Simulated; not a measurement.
# B_i (4-fold void) in BP (F-43m), charge +2

How does the lattice of BP (F-43m) respond to B_i (4-fold void) at charge +2, and which states lie at the filling edge? The model is a cell of 54 host atoms with 1 B put in.

Calculated with an electronic-structure code; plane-wave PAW DFT, r2SCAN; relaxation and single points of a defect supercell at fixed charge in a uniform background.

**1. Set-up**

The cell holds 55 atoms: 28 B and 27 P. Its edges and angles: a = 9.623 Å, b = 9.623 Å, c = 9.623 Å, α = 60.0°, β = 60.0°, γ = 60.0°. It derives from BP (space group F-43m). Nearest the centre at fractional (0.750, 0.083, 0.750): B55 at 0.00 Å, B41 at 1.96 Å, B37 at 1.96 Å, B5 at 1.96 Å, B47 at 1.96 Å, P36 at 2.27 Å, P52 at 2.27 Å, P22 at 2.27 Å. The cell carries charge +2.

Structure file:

```xyz
55
Lattice="0.0000 6.8048 6.8048 6.8048 0.0000 6.8048 6.8048 6.8048 0.0000" Properties=species:S:1:pos:R:3 pbc="T T T"
B     0.0000    0.0000    0.0000
P     3.4024    3.4024    3.4024
B     2.2683    2.2683    0.0000
P     5.6707    5.6707    3.4024
B     4.5365    4.5365    0.0000
P     7.9389    7.9389    3.4024
B     2.2683    0.0000    2.2683
P     5.6707    3.4024    5.6707
B     4.5365    2.2683    2.2683
P     7.9389    5.6707    5.6707
B     6.8048    4.5365    2.2683
P    10.2072    7.9389    5.6707
B     4.5365    0.0000    4.5365
P     7.9389    3.4024    7.9389
B     6.8048    2.2683    4.5365
P    10.2072    5.6707    7.9389
B     9.0731    4.5365    4.5365
P    12.4755    7.9389    7.9389
B     0.0000    2.2683    2.2683
P     3.4024    5.6707    5.6707
B     2.2683    4.5365    2.2683
P     5.6707    7.9389    5.6707
B     4.5365    6.8048    2.2683
P     7.9389   10.2072    5.6707
B     2.2683    2.2683    4.5365
P     5.6707    5.6707    7.9389
B     4.5365    4.5365    4.5365
P     7.9389    7.9389    7.9389
B     6.8048    6.8048    4.5365
P    10.2072   10.2072    7.9389
B     4.5365    2.2683    6.8048
P     7.9389    5.6707   10.2072
B     6.8048    4.5365    6.8048
P    10.2072    7.9389   10.2072
B     9.0731    6.8048    6.8048
P    12.4755   10.2072   10.2072
B     0.0000    4.5365    4.5365
P     3.4024    7.9389    7.9389
B     2.2683    6.8048    4.5365
P     5.6707   10.2072    7.9389
B     4.5365    9.0731    4.5365
P     7.9389   12.4755    7.9389
B     2.2683    4.5365    6.8048
P     5.6707    7.9389   10.2072
B     4.5365    6.8048    6.8048
P     7.9389   10.2072   10.2072
B     6.8048    9.0731    6.8048
P    10.2072   12.4755   10.2072
B     4.5365    4.5365    9.0731
P     7.9389    7.9389   12.4755
B     6.8048    6.8048    9.0731
P    10.2072   10.2072   12.4755
B     9.0731    9.0731    9.0731
P    12.4755   12.4755   12.4755
B     5.6707   10.2072    5.6707
```

Screening for the image-charge correction: ε∞ = 9.31, ε0 = 9.42, computed on the host (DFPT, PBEsol, on the r2SCAN cell), and a cell off the functional's own equilibrium shifts the ionic part.

The cell's shortest repeat is 9.6 Å.

Spin is on, and the cell's moment is fixed at 1 μB.

**2. Relaxing the atoms, r2SCAN**

Each atom starts 0.05 Å or so off its site in a random direction: a symmetric start keeps its symmetry, and would miss off-centre moves and Jahn–Teller distortions. Forces are taken on a 2×2×2 shifted mesh. The cell holds 2 electrons fewer than the neutral one, with a uniform background that keeps it neutral on the whole. The electron count is odd, so at least one spin is unpaired; this run locks the moment at 1 μB.

The input, qp2_M1.relax/input.yaml:

```yaml
crystal:
  lattice:
    - [0.0, 2.26826757, 2.26826757]
    - [2.26826757, 0.0, 2.26826757]
    - [2.26826757, 2.26826757, 0.0]
  atoms:
    - { symbol: B, position: [0.0, 0.0, 0.0] }
    - { symbol: P, position: [0.75, 0.75, 0.75] }
  supercell: [3, 3, 3]
  defects: [{ interstitial: { symbol: B, position: [0.75, 0.083333, 0.75] } }]
total_charge: 2
basis:
  ecutwfc: 500
  xc_grid: 2
hamiltonian:
  xc: r2scan
kpoints:
  mp_grid: { grid: [2, 2, 2], shift: [0.5, 0.5, 0.5] }
magnetization:
  spin_polarized: true
  initial_magnetization: 1
  spin_locking: { lock_magnetization: hard }
scf:
  occupations: { method: fixed }
  max_iter: 100
output:
  forces: true
  charged_corrections: { epsilon: 9.31, static_epsilon: 9.42 }
relax:
  f_tol: 0.02
  max_steps: 80
  random_displacement: { amplitude: 0.05, seed: 4974 }
checkpoint:
  write: "../qp2_M1.relax.run"
  compress: false
  write_wavefunctions: true
  write_every: 100000
```

On the command line:

```console
dft run input.yaml --threads 4 --pin off --max-ram 7536MiB --backend cpu --events-out ev --progress --plain --runs-dir out
```

Numbers of over 12 decimals in the logs are rounded to 6 here.

The program printed:

```text
[... repeated set-up lines and file paths are left out, and long positions are rounded to six places ...]
Warning: This run holds its total moment fixed (magnetization.spin_locking.lock_magnetization: hard) and mixes its density by anderson or broyden (scf.mixing.algorithm, typed or taken by auto). [...]
Engine: dft, aarch64-unknown-linux-gnu
Pseudopotentials: kind: paw
Pseudopotential: B, paw, valence charge 3, recommended cutoff 500 eV (meta_gga), B.paw
Pseudopotential: P, paw, valence charge 5, recommended cutoff 500 eV (meta_gga), P.paw
Functional definition: r2SCAN
  parameter k0 = 0.174
  parameter k1 = 0.065
  parameter a1 = 4.9479
  exchange = r2scan_x(k0 = k0, k1 = k1, a1 = a1)
  correlation = r2scan_c
Crystal: 55 atoms, lattice volume = 630.197 Å³
Basis set: ecut = 500 eV, 16049 PW (Γ), exchange–correlation on 144×144×144 points (8 copies of the dense FFT grid, shifted against one another)
Bands: 164, of which v1, the nominal top of the filled ones, is band 109 counted from 1 (108 counted from 0)
Symmetry: 1 space group operations
k-points: 4 of 8 (time reversal used)
Non-local potential: B, projectors of the file, l = 0: 2, l = 1: 2, l = 2: 1
Non-local potential: P, projectors of the file, l = 0: 2, l = 1: 2, l = 2: 2
PAW form: soft (Blöchl's): semilocal exchange-correlation on the pseudo side does not see the compensation charge
PAW frozen core: B, regenerated for the run's functional (the file was generated under x = pbe(κ = 0.804, μ = 0.219515), c = pbe(β = 0.066725))
PAW frozen core: P, regenerated for the run's functional (the file was generated under x = pbe(κ = 0.804, μ = 0.219515), c = pbe(β = 0.066725))
PAW one-centre angular grid: B, 302 points (default); XC on 160 Gauss nodes
PAW one-centre angular grid: P, 302 points (default); XC on 160 Gauss nodes
Initial density: superposition of atomic densities (chi_scale 0.1, normalization cell)
Starting moments: Σ|m| = 1 μB on 55 of 55 sites
Initial wavefunctions: pseudopotential atomic-orbital guess
Functional: x = r2scan, c = r2scan; τ floored in thin density (d = 2e-4 eV/Å³)
SCF iter   1: F=—  HF=-24929.244991 eV  |F-HF|=—  |Δ(HF+E_count)|=         —  Δρ=4.32e-2 (↑4.28e-2 ↓4.32e-2)  dr2=4.96e1  dr2_τ=1.37e0  dr2_m=2.78e-2  M=1.000 μB ∫|m|=1.002 μB  β_m=1.20  ethr=3.10e-3  ⟨swp⟩=5.0  Hψ=4611  notcnv=0  defer=408
preconditioner: auto → Resta (q_TF=auto, 2.284 Å⁻¹)  ε∞=4.5  [insulator: Δε(μ)=0.424 eV  Ē_g=11.645 eV  n_scr=136 (ndim 8)  ℏωp=21.8 eV  f_vac=0.000  ε∞_Penn≈4.5]
spin=Collinear: Resta preconditioning applied to the charge; magnetization (m = ρ↑ − ρ↓) channel mixes plain (no charge-response kernel on spin).
SCF iter   2: F=—  HF=-24921.982320 eV  |F-HF|=—  |Δ(HF+E_count)|=    7.26e0  Δρ=2.97e-2 (↑2.96e-2 ↓2.97e-2)  dr2=2.23e1  dr2_τ=3.95e-2  dr2_m=1.58e-3  M=1.000 μB ∫|m|=1.064 μB  β_m=1.20  ethr=3.10e-3  ⟨swp⟩=2.5  Hψ=2147  notcnv=0  defer=416  κ⁻¹=1.0e0(r=1)
SCF iter   3: F=—  HF=-24918.524089 eV  |F-HF|=—  |Δ(HF+E_count)|=    3.46e0  Δρ=1.04e-2 (↑1.03e-2 ↓1.04e-2)  dr2=2.51e0  dr2_τ=9.46e-3  dr2_m=9.30e-4  M=1.000 μB ∫|m|=1.169 μB  β_m=1.20  ethr=3.10e-3  ⟨swp⟩=2.6  Hψ=1834  notcnv=0  defer=419  κ⁻¹=5.5e-2(r=2)
SCF iter   4: F=—  HF=-24918.470699 eV  |F-HF|=—  |Δ(HF+E_count)|=   5.34e-2  Δρ=5.14e-3 (↑5.14e-3 ↓5.13e-3)  dr2=7.03e-1  dr2_τ=1.76e-3  dr2_m=4.74e-4  M=1.000 μB ∫|m|=1.137 μB  β_m=1.20  ethr=1.16e-3  ⟨swp⟩=2.5  Hψ=1481  notcnv=0  defer=427  κ⁻¹=7.8e-3(r=3)
SCF iter   5: F=—  HF=-24918.440702 eV  |F-HF|=—  |Δ(HF+E_count)|=   3.00e-2  Δρ=1.11e-3 (↑1.11e-3 ↓1.04e-3)  dr2=2.15e-2  dr2_τ=5.51e-4  dr2_m=5.17e-4  M=1.000 μB ∫|m|=1.083 μB  β_m=1.20  ethr=3.24e-4  ⟨swp⟩=2.9  Hψ=1813  notcnv=0  defer=427  κ⁻¹=1.3e-4(r=4)
SCF iter   6: F=—  HF=-24918.444161 eV  |F-HF|=—  |Δ(HF+E_count)|=   3.46e-3  Δρ=6.87e-4 (↑6.60e-4 ↓6.87e-4)  dr2=7.43e-3  dr2_τ=1.67e-4  dr2_m=5.07e-5  M=1.000 μB ∫|m|=1.101 μB  β_m=1.20  ethr=9.92e-6  ⟨swp⟩=3.2  Hψ=2052  notcnv=0  defer=428  κ⁻¹=1.0e-4(r=5)
SCF iter   7: F=—  HF=-24918.446943 eV  |F-HF|=—  |Δ(HF+E_count)|=   2.78e-3  Δρ=2.91e-4 (↑2.51e-4 ↓2.91e-4)  dr2=1.03e-3  dr2_τ=2.28e-5  dr2_m=3.80e-5  M=1.000 μB ∫|m|=1.110 μB  β_m=1.20  ethr=3.42e-6  ⟨swp⟩=2.5  Hψ=2010  notcnv=0  defer=428  κ⁻¹=2.9e-5(r=6)
SCF iter   8: F=—  HF=-24918.447398 eV  |F-HF|=—  |Δ(HF+E_count)|=   4.55e-4  Δρ=1.89e-4 (↑1.80e-4 ↓1.89e-4)  dr2=4.45e-4  dr2_τ=9.80e-6  dr2_m=3.56e-6  M=1.000 μB ∫|m|=1.104 μB  β_m=1.20  ethr=4.74e-7  ⟨swp⟩=2.5  Hψ=1792  notcnv=0  defer=428  κ⁻¹=5.8e-6(r=7)
SCF iter   9: F=—  HF=-24918.447680 eV  |F-HF|=—  |Δ(HF+E_count)|=   2.82e-4  Δρ=3.15e-5 (↑3.15e-5 ↓2.77e-5)  dr2=1.43e-5  dr2_τ=2.48e-7  dr2_m=1.31e-6  M=1.000 μB ∫|m|=1.101 μB  β_m=1.20  ethr=2.05e-7  ⟨swp⟩=2.5  Hψ=1784  notcnv=0  defer=428  κ⁻¹=6.5e-7(r=8)
SCF iter  10: F=—  HF=-24918.447687 eV  |F-HF|=—  |Δ(HF+E_count)|=   7.33e-6  Δρ=1.22e-5 (↑1.22e-5 ↓1.14e-5)  dr2=2.40e-6  dr2_τ=1.43e-7  dr2_m=8.17e-8  M=1.000 μB ∫|m|=1.101 μB  β_m=1.20  ethr=4.61e-9  ⟨swp⟩=4.6  Hψ=3547  notcnv=0  κ⁻¹=1.6e-7(r=8)
SCF iter  11: F=-24918.447683 eV  HF=-24918.447684 eV  |F-HF|=1.47e-6  |Δ(HF+E_count)|=   2.96e-6  Δρ=6.36e-6 (↑6.16e-6 ↓6.36e-6)  dr2=6.52e-7  dr2_τ=4.52e-8  dr2_m=5.76e-9  M=1.000 μB ∫|m|=1.102 μB  ethr=1.10e-9  ⟨swp⟩=3.6  Hψ=3085  notcnv=0
SCF 1 converged in 11 iterations: F = -24918.447683 eV  dr2 = 6.52e-7
  greatest PAW one-centre occupation: 0.780 electrons in one spin orbital (limit 2), on the P atom at site 39 (counted from 0), in its partial waves of l = 0
relax step   1: F+E_penalty+E_count = -24918.44768297 eV  Δ(F+E_penalty+E_count) = +0.000e0 eV  max|allowed force component| = 2.585e0 eV/Å  Δτ_max = 0.0000 Å  (11 SCF iters, dr2 threshold 1.00e-5 eV, accepted)
[... the SCF cycles and remarks between the steps are left out from here to the last step ...]
relax step   2: F+E_penalty+E_count = -24920.12261106 eV  Δ(F+E_penalty+E_count) = -1.675e0 eV  max|allowed force component| = 8.644e-1 eV/Å  Δτ_max = 0.0831 Å  (8 SCF iters, dr2 threshold 1.00e-4 eV, accepted)
relax step   3: F+E_penalty+E_count = -24920.50565545 eV  Δ(F+E_penalty+E_count) = -3.830e-1 eV  max|allowed force component| = 3.476e-1 eV/Å  Δτ_max = 0.2000 Å  (8 SCF iters, dr2 threshold 4.67e-5 eV, accepted)
relax step   4: F+E_penalty+E_count = -24920.66545291 eV  Δ(F+E_penalty+E_count) = -1.598e-1 eV  max|allowed force component| = 4.406e-1 eV/Å  Δτ_max = 0.2000 Å  (9 SCF iters, dr2 threshold 1.35e-5 eV, accepted)
[...]
SCF iter   4: F=—  HF=-24920.845669 eV  |F-HF|=—  |Δ(HF+E_count)|=   2.24e-4  Δρ=2.59e-5 (↑2.37e-5 ↓2.59e-5)  dr2=1.18e-5  dr2_τ=4.64e-8  dr2_m=7.40e-7  M=1.000 μB ∫|m|=1.181 μB  β_m=1.20  ethr=3.93e-8  ⟨swp⟩=2.9  Hψ=1777  notcnv=0  defer=428  κ⁻¹=2.3e-2(r=3)
SCF iter   5: F=—  HF=-24920.845675 eV  |F-HF|=—  |Δ(HF+E_count)|=   5.75e-6  Δρ=1.39e-5 (↑1.39e-5 ↓1.17e-5)  dr2=3.50e-6  dr2_τ=8.66e-9  dr2_m=3.99e-8  M=1.000 μB ∫|m|=1.181 μB  β_m=1.20  ethr=5.43e-9  ⟨swp⟩=2.6  Hψ=1788  notcnv=0  defer=428  κ⁻¹=2.8e-3(r=4)
SCF iter   6: F=—  HF=-24920.845675 eV  |F-HF|=—  |Δ(HF+E_count)|=   7.14e-8  Δρ=7.86e-6 (↑6.28e-6 ↓7.86e-6)  dr2=9.86e-7  dr2_τ=4.42e-9  dr2_m=1.94e-8  M=1.000 μB ∫|m|=1.181 μB  β_m=1.20  ethr=1.61e-9  ⟨swp⟩=2.0  Hψ=1674  notcnv=0  defer=428  κ⁻¹=1.7e-3(r=5)
SCF iter   7: F=—  HF=-24920.845675 eV  |F-HF|=—  |Δ(HF+E_count)|=   2.55e-7  Δρ=2.19e-6 (↑2.19e-6 ↓2.15e-6)  dr2=8.77e-8  dr2_τ=5.59e-10  dr2_m=1.05e-8  M=1.000 μB ∫|m|=1.181 μB  β_m=1.20  ethr=4.61e-11  ⟨swp⟩=3.1  Hψ=4019  notcnv=0  κ⁻¹=1.4e-4(r=6)
SCF iter   8: F=—  HF=-24920.845675 eV  |F-HF|=—  |Δ(HF+E_count)|=   7.01e-8  Δρ=1.23e-6 (↑1.23e-6 ↓1.09e-6)  dr2=3.48e-8  dr2_τ=1.66e-10  dr2_m=7.30e-10  M=1.000 μB ∫|m|=1.181 μB  β_m=1.20  ethr=4.04e-11  ⟨swp⟩=4.5  Hψ=3833  notcnv=0  κ⁻¹=2.9e-5(r=7)
SCF iter   9: F=-24920.845676 eV  HF=-24920.845675 eV  |F-HF|=2.35e-9  |Δ(HF+E_count)|=   6.21e-9  Δρ=5.30e-7 (↑5.19e-7 ↓5.30e-7)  dr2=4.78e-9  dr2_τ=5.11e-11  dr2_m=3.67e-10  M=1.000 μB ∫|m|=1.181 μB  ethr=1.60e-11  ⟨swp⟩=3.6  Hψ=3085  notcnv=0
SCF 8 converged in 9 iterations: F = -24920.845676 eV  dr2 = 4.78e-9
relax step   8: F+E_penalty+E_count = -24920.84567550 eV  Δ(F+E_penalty+E_count) = -1.223e-3 eV  max|allowed force component| = 1.411e-2 eV/Å  Δτ_max = 0.0082 Å  (9 SCF iters, accepted)
NSCF: frozen V_eff on 4 k-points
the band table was solved once a step of the walk had ended and its energy, with any forces and stress, was formed, with the checks that follow a solve (7525 applications of the Hamiltonian). They found nothing against the state; [...]
iter 1 solved again at ethr=2.21e-12 eV; its pass at ethr=3.10e-3 eV (dr2=4.80e-9 eV) is discarded
SCF iter   1: F=—  HF=-24920.845675 eV  |F-HF|=—  |Δ(HF+E_count)|=         —  Δρ=5.30e-7 (↑5.19e-7 ↓5.30e-7)  dr2=4.79e-9  dr2_τ=5.10e-11  dr2_m=3.64e-10  M=1.000 μB ∫|m|=1.181 μB  β_m=1.20  ethr=2.21e-12  ⟨swp⟩=2.0  Hψ=4523  notcnv=0
SCF iter   2: F=-24920.845676 eV  HF=-24920.845676 eV  |F-HF|=1.03e-9  |Δ(HF+E_count)|=   2.47e-9  Δρ=3.77e-7 (↑3.77e-7 ↓3.57e-7)  dr2=2.80e-9  dr2_τ=2.19e-11  dr2_m=5.72e-11  M=1.000 μB ∫|m|=1.181 μB  ethr=2.21e-12  ⟨swp⟩=2.8  Hψ=2352  notcnv=0
SCF 9 converged in 2 iterations: F = -24920.845676 eV  dr2 = 2.80e-9
NSCF: frozen V_eff on 4 k-points
the band table was solved once a step of the walk had ended and its energy, with any forces and stress, was formed, with the checks that follow a solve (4758 applications of the Hamiltonian). They found nothing against the state; [...]
SCF converged after 2 iterations
Stability not checked: this state was not tested for a lower state beside it, because the mixer in use, unlike msr1, does not test its closes by its own steps (another_mixer; see scf.mixing.algorithm and scf.lower_state_search)
Magnetization: 1.0000 μB (109.0000 up, 108.0000 down)
Absolute magnetization: 1.1837 μB (∫|ρ↑−ρ↓|, with the PAW one-centre terms)
Spin contamination: 0.0107 ħ² per cell (⟨S²⟩ above its minimum at these occupations)
Per-site moments (μB) at R_I (Å): [(0.00479697, 0.806125), (0.00283856, 0.806015), (0.00993525, 0.798386), [... 52 left out ...]
Free energy (F): -24920.845676 eV
Harris-Foulkes:  -24920.845676 eV  (|F-HF|=1.03e-9)
Internal energy: -24920.845676 eV  (E = F + TS)
E sigma→0 (E₀):  -24920.845676 eV
Fermi energy:    9.257657 (↑ 9.257657, ↓ 9.150275) eV
--- Per-component energies (eV) ---
  E_band       = 533.735979
  E_kinetic    = 3300.557386
  E_local      = -1812.077034  (includes V_loc(G=0)·N_el)
  E_nonlocal   = 1196.632329
  E_hartree    = 467.846381
  E_xc         = -2470.923315
  E_vxc        = -2932.777986  (∫ρ·V_xc dr)
  E_paw        = -17785.857316  (= ΣΔE_a)
  E_vpaw       = -288.193359  (= ΣTr[D̂ρ^β])
  E_aug_tail   = -0.000028  (compensation charges beyond the density's cutoff)
  E_vtau       = 133.901946  (kinetic-family band-sum trace: ∫τ·v_τ [+ j·A + Jᵃ·Aᵃ] dr)
  E_ewald      = -7814.054964
  E_core_change = -2.969116  (= ΣΔE_core)
  E_smearing   = -0.000000  (= −TS)
  E_closure    = -0.000000  (closes the sum)
  E_deformation_potential = 32.946970  (in the stress; not in F)
  Σ components = -24920.845676   (vs F -24920.845676, Δ=0.00e0)
--- Forces (eV/Å), atoms counted from 1 ---
  atom   1  B      0.00038772    -0.00297928     0.00291603
  atom   2  P      0.00031030     0.00134299    -0.00151522
  [... 2 atoms left out ...]
  atom   5  B     -0.00184275     0.00798868     0.00904123
  [... 16 atoms left out ...]
  atom  22  P      0.00572397     0.00136739    -0.00320455
  [... 1 atom left out ...]
  atom  24  P      0.00455878     0.00072108    -0.00052818
  [... 11 atoms left out ...]
  atom  36  P      0.00090137     0.00101221    -0.00369166
  atom  37  B     -0.00378444    -0.00029321     0.00025795
  [... 3 atoms left out ...]
  atom  41  B     -0.00171999    -0.00719530    -0.00774811
  [... 5 atoms left out ...]
  atom  47  B      0.00473038    -0.00620042     0.00911548
  [... 4 atoms left out ...]
  atom  52  P     -0.01412140     0.00211844    -0.00662244
  [... 1 atom left out ...]
  atom  54  P      0.00241727     0.00290031    -0.00166324
  atom  55  B     -0.00186220    -0.00214747    -0.00338291
  max |Σ_I F_I| component: 1.41e-3 eV/Å
--- Charged-cell corrections in eV (Makov–Payne, q = +2.000 e, ε = 9.420) ---
  F (periodic)     = -24920.845676  (uncorrected; the corrections below are reported, never added to it)
  E_corr1          = +1.029939  (monopole, q²α_M/2εL)
  F Makov-Payne    = -24919.815736  (F + E_corr1; no measured alignment; for a localised charge, not one spread in a band: unchecked)
  no potential alignment in this run, which stands beside a crystal: run the host's input off dft write-host-input, and read the two finished runs by dft place-levels (neither reads a slab, a wire or a sheet, whose cell leaves a vacuum)
--- Band table (eV; the first three rows and the last of 8) ---
  k-point 0 ↑: bands = ["-7.3752", "-6.2201", "-5.5752", "-5.3709", [... 156 left out ...] "15.6115", "15.7588", "16.2911", "16.5433"]
  k-point 1 ↑: bands = ["-7.2830", "-6.1955", "-5.9295", "-5.5795", [... 156 left out ...] "15.7807", "15.8199", "15.9036", "15.9314"]
  [... further k-points left out ...]
--- Relaxed structure (8 steps of the walk, 8 accepted, 0 SCFs on fresh bases) ---
  F+E_penalty+E_count = -24920.84567550 eV   max|allowed force component| = 1.411e-2 eV/Å
  atoms:
    - { symbol: B, position: [-0.000195, -0.000352, 0.001843] }
    - { symbol: P, position: [0.250645, 0.250048, 0.250400] }
    [... 2 atoms left out ...]
    - { symbol: B, position: [-0.005408, -0.001267, 0.674766] }
    [... 16 atoms left out ...]
    - { symbol: P, position: [0.577322, 0.257239, 0.574571] }
    [... 1 atom left out ...]
    - { symbol: P, position: [0.580109, 0.247757, 0.924716] }
    [... 11 atoms left out ...]
    - { symbol: P, position: [0.580077, 0.914237, 0.924530] }
    - { symbol: B, position: [0.663801, -0.002014, 0.007010] }
    [... 3 atoms left out ...]
    - { symbol: B, position: [0.664561, -0.001274, 0.674520] }
    [... 5 atoms left out ...]
    - { symbol: B, position: [0.664545, 0.328807, 0.674755] }
    [... 4 atoms left out ...]
    - { symbol: P, position: [0.923006, 0.911540, 0.574720] }
    [... 1 atom left out ...]
    - { symbol: P, position: [0.913597, 0.914258, 0.924736] }
    - { symbol: B, position: [0.784471, 0.118810, 0.645649] }
```

Wall time 7.1 min (4 threads of Arm Neoverse V2, shared host); peak memory 3.6 GiB.

Relaxation path:

| step | energy less that of the first step (eV) | largest force component (eV/Å) |
| --- | --- | --- |
| 1 | 0.0000 | 2.5853 |
| 2 | -1.6749 | 0.8644 |
| 3 | -2.0580 | 0.3476 |
| 4 | -2.2178 | 0.4406 |
| 5 | -2.3264 | 0.3433 |
| 6 | -2.3867 | 0.1643 |
| 7 | -2.3968 | 0.0518 |
| 8 | -2.3980 | 0.0141 |

The atoms that moved most (Å, from the sites as typed, ahead of the random displacement, the mean shift of all atoms taken out):

| atom | dx | dy | dz | length |
| --- | --- | --- | --- | --- |
| B55 | -0.470 | -0.471 | 0.476 | 0.819 |
| P40 | -0.011 | -0.010 | 0.100 | 0.101 |
| P22 | -0.012 | -0.096 | 0.009 | 0.098 |
| P52 | -0.095 | -0.011 | 0.009 | 0.096 |
| B5 | 0.045 | 0.022 | -0.045 | 0.067 |
| B47 | 0.023 | 0.045 | -0.045 | 0.067 |
| B41 | 0.043 | 0.043 | -0.022 | 0.065 |
| B11 | 0.046 | 0.046 | -0.003 | 0.065 |

The largest force component ends at 0.0141 eV/Å, within the tolerance of 0.02 eV/Å. The energy fell by 2.40 eV, counted from the randomly displaced start.

Neighbours of B55 at the end:

| atom | distance (Å) |
| --- | --- |
| B47 | 1.845 |
| B5 | 1.846 |
| B41 | 1.854 |
| P40 | 2.000 |
| P22 | 2.003 |
| P52 | 2.004 |
| B37 | 2.839 |
| P24 | 2.869 |
| P54 | 2.870 |
| P36 | 2.874 |

[end of part 1 of 2]

[Logs are printed without paths, hosts, clocks, repeated set-up lines and the standing remarks that a program may print on its own settings, such as how far it seeks lower states.]

[Hosts, paths, dates, database ids (printed as entryN), source tags and the programs' standing remarks are cut or masked in the printed files.]

[A defect's name tells the site on which it was built; relaxed atoms can leave that site.]

[For some hosts the program warned that the k-mesh of the response run may be too coarse for force constants and the static dielectric constant; such warnings are not shown here.]
